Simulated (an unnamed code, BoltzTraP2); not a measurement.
# VCl2O: deformation potentials from strained cells

Wanted: volume and shear deformation potentials of VCl2O, with elastic constants from the same runs. The cell was relaxed beforehand at this level; its volume lies 18.6 % under that of the starting entry.

Calculated with the unnamed code; DFT LDA+U, scalar-relativistic, plane waves, PAW.

This is a report of a sequence of runs, with most program output left out.

## 1. Starting point

The structure is orthorhombic, space group Imm2 (No. 44). Conventional cell: a = 3.408 Å, b = 11.335 Å, c = 3.638 Å, α = 90.00°, β = 90.00°, γ = 90.00°. V has 2 O at 1.64 to 2.00 Å and 4 Cl at 2.36 Å nearest. Cl has 2 V at 2.36 Å nearest. O has 2 V at 1.64 to 2.00 Å nearest. Farther neighbours and most contacts between anions are not listed.

## 2. Tighter thresholds

The runs that follow take small differences, which need a base closer to rest than an ordinary relaxation gives.

Contents of input.yaml:

```yaml
crystal:
  lattice:
    - [-1.7040513557, 5.6674591268, 1.8190661957]
    - [1.7040513557, -5.6674591268, 1.8190661957]
    - [1.7040513557, 5.6674591268, -1.8190661957]
  atoms:
    - { symbol: V, position: [0.9344823302, 0.9344823302, 0.0], spin: 0.82 }
    - { symbol: Cl, position: [0.8562204979, 0.4985527437, 0.3576677541] }
    - { symbol: Cl, position: [0.1408849896, 0.4985527437, 0.6423322459] }
    - { symbol: O, position: [0.4837271824, 0.4837271824, 0.0], spin: -0.12 }
kpoints:
  mp_grid: { grid: [12, 12, 12] }
hamiltonian:
  xc: lda
  hubbard: { sites: [{ species: V, l: d, u_eff: 3.25 }] }
scf:
  occupations: { method: gaussian, width: 0.02 }
output:
  forces: true
  stress: true
  eigenvalues: true
  populations: true
  write_density: true
  write_potential: true
  elf: true
  volumetric_format: npy
magnetization:
  spin_polarized: true
relax:
  adjacent_minimum: "off"
  f_tol: 0.001
  max_steps: 60
  cell: { stress_tol: 0.01 }
```

Run with:

```
dft run input.yaml --threads 2 --pin off --max-ram 5120MiB --backend cpu --events-out ev --progress --plain --runs-dir out
```

It took 2.9 min on 2 threads of Intel Xeon 6975P-C (Granite Rapids), shared host; peak memory 1.4 GiB.

Little changed from the start: no atom moved by 0.005 Å and no cell edge by 0.1 %.

Numbers from this step:

```
free energy                         : -5504.8745 eV
magnetization                       : 1.0000 μB
absolute magnetization              : 1.397 μB
site moments                        : 0.7425, -0.02138, -0.02138, -0.1105 μB
pressure                            : -0.001419 GPa
energy per atom                     : -1376.2186 eV
volume per atom                     : 17.55 Å³
gap by spin                         : 1.641, 2.630 eV
VBM k                               : 0.3333, -0.3333, -0.4167
CBM k                               : 0.25, -0.25, -0.25
gap on the ground-state mesh        : 1.641 eV
direct gap on the ground-state mesh : 1.902 eV
```

## 3. Effective masses

Central differences along 13 directions give the curvature at each extremum. Two step lengths are used, which the caption names.

Contents of input.yaml:

```yaml
crystal:
  lattice:
    - [-1.7043102143, 5.6629686708, 1.8187865877]
    - [1.7043102143, -5.6629686708, 1.8187865877]
    - [1.7043102143, 5.6629686708, -1.8187865877]
  atoms:
    - { symbol: V, position: [0.9345475495, 0.9345475495, 0.0], spin: 0.82 }
    - { symbol: Cl, position: [0.8561079855, 0.4985369398, 0.3575710456] }
    - { symbol: Cl, position: [0.1409658942, 0.4985369398, 0.6424289544] }
    - { symbol: O, position: [0.4836935709, 0.4836935709, 0.0], spin: -0.12 }
kpoints:
  mp_grid: { grid: [12, 12, 12] }
hamiltonian:
  xc: lda
  hubbard: { sites: [{ species: V, l: d, u_eff: 3.25 }] }
scf:
  occupations: { method: gaussian, width: 0.01 }
  n_extra_bands: 10
output:
  eigenvalues: true
  populations: true
  eigenstates:
    kpoints:
      - [0.244148752, -0.244148752, -0.244148752]
      - [0.241978757, -0.241978757, -0.241978757]
      - [0.251359067, -0.251359067, -0.236938436]
      - [0.246464503, -0.241833001, -0.246464503]
      - [0.247712797, -0.247712797, -0.23751587]
      - [0.23751587, -0.23751587, -0.247712797]
      - [0.244251817, -0.24097685, -0.244251817]
      - [0.24097685, -0.244251817, -0.24097685]
      [... 204 more points cut here ...]
magnetization:
  spin_polarized: true
checkpoint:
  read: start.run
  write: ck
  compress: false
  write_wavefunctions: false
  write_every: 100000
```

Elapsed: 30 s, on 2 threads; peak memory 1.3 GiB.

This step gave:

```
gap                             : 1.630 eV
least direct gap at the extrema : 1.913 eV
```

Principal masses from central differences at 0.008 and 0.03 1/Å; none where several bands meet, where no mass tensor could be fitted or where the gap at the point is too small for a parabola. Band extrema:

```
      band               point      k1       k2       k3  valleys in the zone  degeneracy  E - E_VBM (eV)  direct gap there (eV)  m1 (m_e)  m2 (m_e)  m3 (m_e)  DOS mass of one valley (m_e)  conductivity mass (m_e)  non-parabolicity (1/eV)
conduction  (0.24,-0.24,-0.24)  0.2441  -0.2441  -0.2441                    2           1            1.63                  2.071      0.44      1.36      29.4                           2.6                    0.987                        -
conduction                   X    -0.5     -0.5     -0.5                    1           1           1.715                  2.042     0.485      1.83      12.4                          2.22                     1.12                        -
   valence  (-0.64,0.64,-0.36)  0.3632  -0.3632  -0.3631                    2           1               0                  1.939      1.01      2.34      2.55                          1.82                     1.66                        -
   valence   (0.18,-0.18,0.18)  0.1759  -0.1759   0.1759                    2           1         -0.1634                  1.913     0.714      1.06      1.21                         0.971                    0.946                        -
```

The refined gap is 1.630 eV, 12 meV under the value on the ground-state mesh, which misses an extremum.

## 4. Strained cell: uniform, +0.5 %

Uniform scaling of the cell gives the volume potentials and the stiffness against it.

The cell differs from the one that the last finished run ended in (a 6.187 → 6.218 Å, b 6.187 → 6.218 Å, c 6.187 → 6.218 Å).

Contents of input.yaml:

```yaml
crystal:
  lattice:
    - [-1.7128317654, 5.6912835142, 1.8278805207]
    - [1.7128317654, -5.6912835142, 1.8278805207]
    - [1.7128317654, 5.6912835142, -1.8278805207]
  atoms:
    - { symbol: V, position: [0.9345475495, 0.9345475495, 0.0], spin: 0.82 }
    - { symbol: Cl, position: [0.8561079855, 0.4985369398, 0.3575710456] }
    - { symbol: Cl, position: [0.1409658942, 0.4985369398, 0.6424289544] }
    - { symbol: O, position: [0.4836935709, 0.4836935709, 0.0], spin: -0.12 }
kpoints:
  mp_grid: { grid: [8, 8, 8] }
hamiltonian:
  xc: lda
  hubbard: { sites: [{ species: V, l: d, u_eff: 3.25 }] }
scf:
  occupations: { method: gaussian, width: 0.01 }
  n_extra_bands: 7
output:
  forces: true
  stress: true
  eigenvalues: true
  populations: true
  eigenstates:
    kpoints:
      - [0.244148752, -0.244148752, -0.244148752]
      - [0.5, 0.5, 0.5]
      - [0.36314031, -0.36314031, -0.36315122]
  write_potential: true
  volumetric_format: npy
magnetization:
  spin_polarized: true
relax:
  adjacent_minimum: "off"
  f_tol: 0.002
  max_steps: 30
```

The job ended after 77 s (2 threads; peak memory 0.82 GiB).

The steps of the relaxation:

```csv
step,energy less that of the first step (eV),largest force component (eV/Å)
1,0.0000,0.2340
2,-0.0023,0.1780
3,-0.0028,0.0814
4,-0.0030,0.0033
5,-0.0030,0.0031
6,-0.0030,0.0023
7,-0.0030,0.0001
```

The run keeps the 4 symmetry operations that it works with, so distortions that break them were not tested.

The atoms that moved most (Å):

```
atom     dx      dy      dz  length
 Cl3  0.000  -0.014   0.001   0.014
 Cl2  0.000   0.014   0.001   0.014
  V1  0.000   0.000  -0.006   0.006
```

Final coordinates:

```cif
data_structure
_symmetry_space_group_name_H-M 'P 1'
_symmetry_Int_Tables_number 1
_cell_length_a 6.2182
_cell_length_b 6.2182
_cell_length_c 6.2182
_cell_angle_alpha 148.022
_cell_angle_beta 47.513
_cell_angle_gamma 145.810
_cell_volume 71.27
loop_
_atom_site_label
_atom_site_type_symbol
_atom_site_fract_x
_atom_site_fract_y
_atom_site_fract_z
_atom_site_occupancy
V1 V 0.93285 0.93285 0.00000 1
Cl2 Cl 0.85759 0.49882 0.35877 1
Cl3 Cl 0.14006 0.49882 0.64123 1
O4 O 0.48482 0.48482 0.00000 1
```

From the run's Fermi level; bands 1 to 33 are filled; both spin channels merged, filled and empty levels each in order. Levels at the listed points:

```
    k1       k2       k3  band 31 (eV)  band 32 (eV)  band 33 (eV)  band 34 (eV)  band 35 (eV)  band 36 (eV)
0.2441  -0.2441  -0.2441        -1.292        -1.285        -1.264        0.8578         1.383          1.65
   0.5      0.5      0.5        -1.619        -1.553        -1.133        0.9316         1.385         1.782
0.3631  -0.3631  -0.3632        -1.333        -1.309       -0.8533         1.144         1.223         1.863
```

The pressure is -0.67 GPa.

First to last step the energy falls by 0.003 eV; the largest move, 0.014 Å, is that of Cl3 and 1 other atom alike.

## 5. Strained cell: uniform, -0.5 %

The same strain reversed: the difference of the two runs gives the linear term.

The cell differs from the one that the last finished run ended in (a 6.218 → 6.156 Å, b 6.218 → 6.156 Å, c 6.218 → 6.156 Å).

input.yaml: that of step 4 with these lines changed.

```diff
@@ -2,5 +2,5 @@
   lattice:
-    - [-1.7128317654, 5.6912835142, 1.8278805207]
-    - [1.7128317654, -5.6912835142, 1.8278805207]
-    - [1.7128317654, 5.6912835142, -1.8278805207]
+    - [-1.6957886633, 5.6346538275, 1.8096926548]
+    - [1.6957886633, -5.6346538275, 1.8096926548]
+    - [1.6957886633, 5.6346538275, -1.8096926548]
   atoms:
```

Wall time 77 s (2 threads); peak memory 0.78 GiB.

The steps of the relaxation:

```
step  energy less that of the first step (eV)  largest force component (eV/Å)
   1                                   0.0000                          0.2425
   2                                  -0.0023                          0.1800
   3                                  -0.0029                          0.0831
   4                                  -0.0030                          0.0062
   5                                  -0.0030                          0.0066
   6                                  -0.0030                          0.0031
   7                                  -0.0030                          0.0000
```

Forces are held to the 4 operations that the run works with; a distortion that breaks them can't arise in this run.

The atoms that moved most (Å):

```csv
atom,dx,dy,dz,length
Cl2,0.000,-0.013,-0.001,0.014
Cl3,0.000,0.013,-0.001,0.014
V1,0.000,0.000,0.006,0.006
```

Final coordinates:

```
V Cl O
1.0
    -1.69579    5.63465    1.80969
     1.69579   -5.63465    1.80969
     1.69579    5.63465   -1.80969
V Cl O
1 2 1
Cartesian
  0.0000 0.0000 3.3889
  0.0000 4.0161 1.8031
  1.6958 1.6185 -0.0066
  0.0000 0.0000 1.7468
```

From the run's Fermi level; bands 1 to 33 are filled; both spin channels merged, filled and empty levels each in order. Levels at the listed points:

| k1 | k2 | k3 | band 31 (eV) | band 32 (eV) | band 33 (eV) | band 34 (eV) | band 35 (eV) | band 36 (eV) |
| --- | --- | --- | --- | --- | --- | --- | --- | --- |
| 0.2441 | -0.2441 | -0.2441 | -1.264 | -1.243 | -1.22 | 0.7768 | 1.336 | 1.577 |
| 0.5 | 0.5 | 0.5 | -1.606 | -1.523 | -1.147 | 0.874 | 1.392 | 1.736 |
| 0.3631 | -0.3631 | -0.3632 | -1.3 | -1.277 | -0.7697 | 1.109 | 1.168 | 1.817 |

The pressure is 0.75 GPa.

## 6. Strained cell: along x, +0.5 %

A stretch along x gives the potentials and stresses for that axis.

input.yaml: that of step 5 with these lines changed.

```diff
@@ -2,5 +2,5 @@
   lattice:
-    - [-1.6957886633, 5.6346538275, 1.8096926548]
-    - [1.6957886633, -5.6346538275, 1.8096926548]
-    - [1.6957886633, 5.6346538275, -1.8096926548]
+    - [-1.7128317654, 5.6629686708, 1.8187865877]
+    - [1.7128317654, -5.6629686708, 1.8187865877]
+    - [1.7128317654, 5.6629686708, -1.8187865877]
   atoms:
```

Run time: 50 s. Hardware: 2 threads; peak memory 0.81 GiB.

No atom moved by 0.005 Å in the relaxation.

From the run's Fermi level; bands 1 to 33 are filled; both spin channels merged, filled and empty levels each in order. Levels at the listed points:

```
    k1       k2       k3  band 31 (eV)  band 32 (eV)  band 33 (eV)  band 34 (eV)  band 35 (eV)  band 36 (eV)
0.2441  -0.2441  -0.2441        -1.284        -1.256        -1.234        0.8217         1.365         1.621
   0.5      0.5      0.5        -1.587        -1.519        -1.124        0.8971         1.381         1.755
0.3631  -0.3631  -0.3632        -1.298        -1.274       -0.8176         1.121         1.197         1.845
```

## 7. Strained cell: along x, -0.5 %

input.yaml: that of step 6 with these lines changed.

```diff
@@ -2,5 +2,5 @@
   lattice:
-    - [-1.7128317654, 5.6629686708, 1.8187865877]
-    - [1.7128317654, -5.6629686708, 1.8187865877]
-    - [1.7128317654, 5.6629686708, -1.8187865877]
+    - [-1.6957886633, 5.6629686708, 1.8187865877]
+    - [1.6957886633, -5.6629686708, 1.8187865877]
+    - [1.6957886633, 5.6629686708, -1.8187865877]
   atoms:
```

Wall time 49 s (2 threads); peak memory 0.77 GiB.

No atom moved by 0.005 Å in the relaxation.

From the run's Fermi level; bands 1 to 33 are filled; both spin channels merged, filled and empty levels each in order. Levels at the listed points:

| k1 | k2 | k3 | band 31 (eV) | band 32 (eV) | band 33 (eV) | band 34 (eV) | band 35 (eV) | band 36 (eV) |
| --- | --- | --- | --- | --- | --- | --- | --- | --- |
| 0.2441 | -0.2441 | -0.2441 | -1.293 | -1.272 | -1.226 | 0.8138 | 1.355 | 1.607 |
| 0.5 | 0.5 | 0.5 | -1.637 | -1.554 | -1.154 | 0.909 | 1.396 | 1.763 |
| 0.3631 | -0.3631 | -0.3632 | -1.335 | -1.311 | -0.8062 | 1.133 | 1.195 | 1.836 |

## 8. Strained cell: along y, +0.5 %

A stretch along y gives the potentials and stresses for that axis.

input.yaml: that of step 7 with these lines changed.

```diff
@@ -2,5 +2,5 @@
   lattice:
-    - [-1.6957886633, 5.6629686708, 1.8187865877]
-    - [1.6957886633, -5.6629686708, 1.8187865877]
-    - [1.6957886633, 5.6629686708, -1.8187865877]
+    - [-1.7043102143, 5.6912835142, 1.8187865877]
+    - [1.7043102143, -5.6912835142, 1.8187865877]
+    - [1.7043102143, 5.6912835142, -1.8187865877]
   atoms:
```

It took 43 s on 2 threads; peak memory 0.8 GiB; 83 s of CPU time.

From the run's Fermi level; bands 1 to 33 are filled; both spin channels merged, filled and empty levels each in order. Levels at the listed points:

```csv
k1,k2,k3,band 31 (eV),band 32 (eV),band 33 (eV),band 34 (eV),band 35 (eV),band 36 (eV)
0.2441,-0.2441,-0.2441,-1.268,-1.254,-1.246,0.8183,1.36,1.615
0.5,0.5,0.5,-1.616,-1.524,-1.133,0.9049,1.387,1.761
0.3631,-0.3631,-0.3632,-1.318,-1.294,-0.8126,1.128,1.197,1.843
```

## 9. Strained cell: along y, -0.5 %

The opposite sign, so that central differences cancel the even orders.

input.yaml: that of step 8 with these lines changed.

```diff
@@ -2,5 +2,5 @@
   lattice:
-    - [-1.7043102143, 5.6912835142, 1.8187865877]
-    - [1.7043102143, -5.6912835142, 1.8187865877]
-    - [1.7043102143, 5.6912835142, -1.8187865877]
+    - [-1.7043102143, 5.6346538275, 1.8187865877]
+    - [1.7043102143, -5.6346538275, 1.8187865877]
+    - [1.7043102143, 5.6346538275, -1.8187865877]
   atoms:
```

Run time: 42 s. Hardware: 2 threads; peak memory 0.81 GiB; 81 s of CPU time.

From the run's Fermi level; bands 1 to 33 are filled; both spin channels merged, filled and empty levels each in order. Levels at the listed points:

| k1 | k2 | k3 | band 31 (eV) | band 32 (eV) | band 33 (eV) | band 34 (eV) | band 35 (eV) | band 36 (eV) |
| --- | --- | --- | --- | --- | --- | --- | --- | --- |
| 0.2441 | -0.2441 | -0.2441 | -1.282 | -1.261 | -1.257 | 0.8174 | 1.359 | 1.613 |
| 0.5 | 0.5 | 0.5 | -1.608 | -1.55 | -1.145 | 0.9008 | 1.39 | 1.757 |
| 0.3631 | -0.3631 | -0.3632 | -1.315 | -1.291 | -0.8115 | 1.126 | 1.196 | 1.838 |

## 10. Strained cell: along z, +0.5 %

A stretch along z gives the potentials and stresses for that axis.

input.yaml: that of step 9 with these lines changed.

```diff
@@ -2,5 +2,5 @@
   lattice:
-    - [-1.7043102143, 5.6346538275, 1.8187865877]
-    - [1.7043102143, -5.6346538275, 1.8187865877]
-    - [1.7043102143, 5.6346538275, -1.8187865877]
+    - [-1.7043102143, 5.6629686708, 1.8278805207]
+    - [1.7043102143, -5.6629686708, 1.8278805207]
+    - [1.7043102143, 5.6629686708, -1.8278805207]
   atoms:
```

Elapsed: 54 s, on 2 threads; peak memory 0.81 GiB; 1.7 min of CPU time.

From the run's Fermi level; bands 1 to 33 are filled; both spin channels merged, filled and empty levels each in order. Levels at the listed points:

```csv
k1,k2,k3,band 31 (eV),band 32 (eV),band 33 (eV),band 34 (eV),band 35 (eV),band 36 (eV)
0.2441,-0.2441,-0.2441,-1.311,-1.29,-1.265,0.8531,1.377,1.642
0.5,0.5,0.5,-1.639,-1.583,-1.153,0.935,1.394,1.784
0.3631,-0.3631,-0.3632,-1.35,-1.325,-0.8468,1.148,1.221,1.855
```

The relaxation ends 0.3 meV an atom lower, with a largest force component of 7.7e-4 eV/Å.

[end of part 1 of 2]

[Launcher and loader lines and one remark on files are left out of these logs.]

[Logs are printed without paths, hosts, clocks, repeated set-up lines and the standing remarks that a program may print on its own settings, such as how far it seeks lower states.]

[Hosts, paths, dates, database ids (printed as entryN), source tags and the programs' standing remarks are cut or masked in the printed files.]
